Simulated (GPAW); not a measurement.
# Ge: what the settings do to the optical spectrum

Aim: to see which settings the spectrum of Ge depends on, and what each costs.

Main program and level: GPAW 26.7.0; DFT, PBE, plane-wave PAW (GPAW data sets), scalar-relativistic, RPA, optical limit.

**1. Starting point**

Symmetry: Fd-3m, No. 227, cubic system. The conventional cell has a = 5.658 Å, b = 5.658 Å, c = 5.658 Å, α = 90.00°, β = 90.00°, γ = 90.00°. Ge has 4 Ge at 2.45 Å nearest.

Coordinates:

```xyz
2
Lattice="0.0000 2.8289 2.8289 2.8289 0.0000 2.8289 2.8289 2.8289 0.0000" Properties=species:S:1:pos:R:3 pbc="T T T"
Ge    4.2434    4.2434    4.2434
Ge    2.8289    2.8289    2.8289
```

**2. Bands for the response**

The response needs many more empty bands than the density does.

This step: DFT, PBE, plane-wave PAW (GPAW data sets), scalar-relativistic, bands at fixed density (GPAW 26.7.0).

The input, nscf.py:

```python
from ase.dft.bandgap import bandgap
from gpaw import GPAW, FermiDirac

calc = GPAW('gs.gpw').fixed_density(kpts={'size': (13, 13, 13), 'gamma': True}, nbands=37, convergence={'bands': 31},
                                    occupations=FermiDirac(0.05), txt='nscf.txt')
print('gap (eV)', bandgap(calc, output=None)[0])
print('direct gap (eV)', bandgap(calc, direct=True, output=None)[0])
print('top band over the Fermi level (eV)', min(calc.get_eigenvalues(kpt=k)[30] for k in range(len(calc.get_ibz_k_points()))) - calc.get_fermi_level())
calc.write('full.gpw', mode='all')
```

Command:

```console
OMP_NUM_THREADS=1 python nscf.py
```

Numbers of over 12 decimals in the logs are rounded to 6 here.

Output:

```text
Diagonalizing LCAO Hamiltonian
Converting LCAO to pw mode
convergence criteria:
- Maximum integral of absolute [eigenst]ate change: 4e-08 eV^2 / valence electron
maximum number of iterations: 150

SCF iterations
|iter     |      energy | eigst |  dens |
|iter:   1||             | +3.76 |       |
|iter:   2||             | +2.19 |       |
|iter:   3||             | +0.40 |       |
[...]
|iter:   9||             | -6.31 |       |
|iter:  10||             | -7.00 |       |
|iter:  11||             | -7.52c|       |
SCF steps: 11
  __  _  _
 | _ |_)|_||  |
 |__||  | ||/\| - 26.7.0

Versions:
  Python: 3.12.14
  ASE:    3.29.0
  Numpy:  2.5.5
  Scipy:  1.18.1
  Libxc:  7.0.0

Input parameters:
  mode=PW(ecut=550.0),
  convergence={'bands': 31},
  gpts=array([24, 24, 24]),
  kpts=MonkhorstPack(size=(13, 13, 13), gamma=True),
  maxiter=150,
  nbands=37,
  occupations=Occupations(name='fermi-dirac', width=0.05, fixmagmom=False),
  parallel={},
  xc=XC(name='PBE')

--- standard output ---
gap (eV) 0.090591
direct gap (eV) 0.090591
top band over the Fermi level (eV) 30.705961
```

Wall time 96 s (1 thread of Arm Neoverse V1, shared host); peak memory 0.22 GiB.

**3. Dielectric function, RPA**

Local fields let the induced charge screen the field inside the cell, which as a rule lowers ε, most along directions where the density is uneven.

This step: DFT, PBE, plane-wave PAW (GPAW data sets), scalar-relativistic, RPA, optical limit (GPAW 26.7.0).

The input, df.py:

```python
from gpaw.response.df import DielectricFunction

df = DielectricFunction('full.gpw', frequencies={'type': 'nonlinear', 'domega0': 0.03, 'omega2': 8},
                        ecut=70,
                        eta=0.12,
                        nbands=31,
                        rate=0.1,
                        txt='df.txt')
for direction in ['x']:
    df.get_dielectric_function(xc='RPA', direction=direction, filename=f'df_{direction}.csv')
```

Command:

```console
OMP_NUM_THREADS=1 python df.py
```

Output:

```text
Using integrator: PointIntegrator
NonLinearFrequencyDescriptor(from 0.000 to 47.973 eV, 460 points)
Nonperiodic BCs:  [False False False]
Using integrator: PointIntegrator
NonLinearFrequencyDescriptor(from 0.000 to 47.973 eV, 460 points)
Nonperiodic BCs:  [False False False]
Using integrator: PointIntegrator

Calculating chi0 body with:
    Ground state adapter containing:
    Number of spins: 1
    Number of kpoints: 2197
    Number of irreducible kpoints: 84
    Number of completely occupied states: 1
    Number of partially occupied states: 5

[...]
Integral kind: spectral function wings

Calculating drude chi0 with:
    Number of frequency points:460
    Plasma frequency decay rate: 0.1 eV

    Ground state adapter containing:
    Number of spins: 1
    Number of kpoints: 2197
    Number of irreducible kpoints: 84
    Number of completely occupied states: 1
    Number of partially occupied states: 5

Symmetries of q_c:
    Direct symmetries (Uq -> q): 24
    Indirect symmetries (TUq -> q): 24
In total 48 allowed symmetries.

84 groups of equivalent kpoints. 96.176604% reduction.

Integral kind: intraband
Plasma frequency:
[[0.24+0.j 0.  -0.j 0.  +0.j]
 [0.  -0.j 0.24+0.j 0.  -0.j]
 [0.  -0.j 0.  -0.j 0.24+0.j]]
```

Run time: 13 s. Hardware: 1 thread; peak memory 0.24 GiB.

The Im ε, E ∥ x has structure finer than the step of the table below, so its rows give means over 0.5 eV, whole bins alone (the curve runs from 0.305 to 14.0 eV). Peaks (eV: height): 1.59: 26.5, 3.81: 26.3, 4.47: 19.9.

Sum at mesh points, not converged in k. The Im ε, E ∥ x by photon energy; means over each step:

```tsv
photon energy (eV)	Im ε, E ∥ x
1.0	6.01
1.5	17.0
2.0	13.7
2.5	12.9
3.0	16.3
3.5	19.9
4.0	19.5
4.5	16.7
5.0	9.84
5.5	6.48
6.0	6.82
6.5	3.95
7.0	2.64
7.5	2.26
8.0	2.25
8.5	1.81
9.0	1.59
9.5	1.21
10.0	1.25
10.5	0.935
11.0	0.894
11.5	0.742
12.0	0.612
12.5	0.570
13.0	0.487
13.5	0.447
```

**4. Scissors of 0.25 eV**

The gap is opened by hand; the transitions move up and the static response falls.

df.py, as its differences from that of step 3:

```diff
@@ -7,2 +7,3 @@
                         rate=0.1,
+                        eshift=0.25,
                         txt='df.txt')
```

Command:

```console
OMP_NUM_THREADS=1 python df.py
```

Output:

```text
Using integrator: PointIntegrator
NonLinearFrequencyDescriptor(from 0.000 to 47.973 eV, 460 points)
Nonperiodic BCs:  [False False False]

--- standard output ---
[traceback left out]
AssertionError: A rigid energy shift cannot be applied to the conduction bands if there is no band gap
```

Wall time 1.2 s (1 thread); peak memory 0.12 GiB.

The run ended with an error.

The program's message: “AssertionError: A rigid energy shift cannot be applied to the conduction bands if there is no band gap”

**5. Scissors of 0.5 eV**

A scissors shift moves all empty bands up rigidly, as a cheap stand-in for the quasiparticle correction.

df.py, as its differences from that of step 4:

```diff
@@ -7,3 +7,3 @@
                         rate=0.1,
-                        eshift=0.25,
+                        eshift=0.5,
                         txt='df.txt')
```

Command:

```console
OMP_NUM_THREADS=1 python df.py
```

Output:

```text
Using integrator: PointIntegrator
NonLinearFrequencyDescriptor(from 0.000 to 47.973 eV, 460 points)
Nonperiodic BCs:  [False False False]

--- standard output ---
[traceback left out]
AssertionError: A rigid energy shift cannot be applied to the conduction bands if there is no band gap
```

It took 1.2 s on 1 thread; peak memory 0.12 GiB.

The run ended with an error.

The program's message: “AssertionError: A rigid energy shift cannot be applied to the conduction bands if there is no band gap”

**6. Scissors of 0.75 eV**

df.py, as its differences from that of step 5:

```diff
@@ -7,3 +7,3 @@
                         rate=0.1,
-                        eshift=0.5,
+                        eshift=0.75,
                         txt='df.txt')
```

Command:

```console
OMP_NUM_THREADS=1 python df.py
```

Output:

```text
Using integrator: PointIntegrator
NonLinearFrequencyDescriptor(from 0.000 to 47.973 eV, 460 points)
Nonperiodic BCs:  [False False False]

--- standard output ---
[traceback left out]
AssertionError: A rigid energy shift cannot be applied to the conduction bands if there is no band gap
```

Elapsed: 1.2 s, on 1 thread; peak memory 0.12 GiB.

The run ended with an error.

The program's message: “AssertionError: A rigid energy shift cannot be applied to the conduction bands if there is no band gap”

**7. Scissors of 1 eV**

df.py, as its differences from that of step 6:

```diff
@@ -7,3 +7,3 @@
                         rate=0.1,
-                        eshift=0.75,
+                        eshift=1,
                         txt='df.txt')
```

Command:

```console
OMP_NUM_THREADS=1 python df.py
```

Output:

```text
Using integrator: PointIntegrator
NonLinearFrequencyDescriptor(from 0.000 to 47.973 eV, 460 points)
Nonperiodic BCs:  [False False False]

--- standard output ---
[traceback left out]
AssertionError: A rigid energy shift cannot be applied to the conduction bands if there is no band gap
```

The job ended after 1.3 s (1 thread; peak memory 0.12 GiB).

The run ended with an error.

The program's message: “AssertionError: A rigid energy shift cannot be applied to the conduction bands if there is no band gap”

**8. Scissors of 1.5 eV**

df.py, as its differences from that of step 7:

```diff
@@ -7,3 +7,3 @@
                         rate=0.1,
-                        eshift=1,
+                        eshift=1.5,
                         txt='df.txt')
```

Command:

```console
OMP_NUM_THREADS=1 python df.py
```

Output:

```text
Using integrator: PointIntegrator
NonLinearFrequencyDescriptor(from 0.000 to 47.973 eV, 460 points)
Nonperiodic BCs:  [False False False]

--- standard output ---
[traceback left out]
AssertionError: A rigid energy shift cannot be applied to the conduction bands if there is no band gap
```

It took 1.2 s on 1 thread; peak memory 0.12 GiB.

The run ended with an error.

The program's message: “AssertionError: A rigid energy shift cannot be applied to the conduction bands if there is no band gap”

**9. Summary of results**

In words: The carriers' damping of 0.1 eV is typed, not computed; it shapes the response at the lowest energies. The gap is so small that the smearing puts carriers across it; at a true gap they would be absent, and excitons are missing too. GPAW's carrier term has the form −ωp²/(ω + i·rate)², which damps like twice the rate and fails at low energy, so the curves leave the lowest energies out. In the base run the sum runs over mesh points 0.15 Å⁻¹ apart with no interpolation, so peaks are partly noise of the mesh, and the Drude plasma energy, a sum over the Fermi surface, isn't converged. Besides steps told in other documents, this task had 10 steps that the program refused or didn't finish; those not told in a step above aren't shown.

[Machine, clock and banner lines and Python warnings are left out of the logs.]

[Logs are printed without paths, hosts, clocks, repeated set-up lines and the standing remarks that a program may print on its own settings, such as how far it seeks lower states.]

[Hosts, paths, dates, database ids (printed as entryN), source tags and the programs' standing remarks are cut or masked in the printed files.]
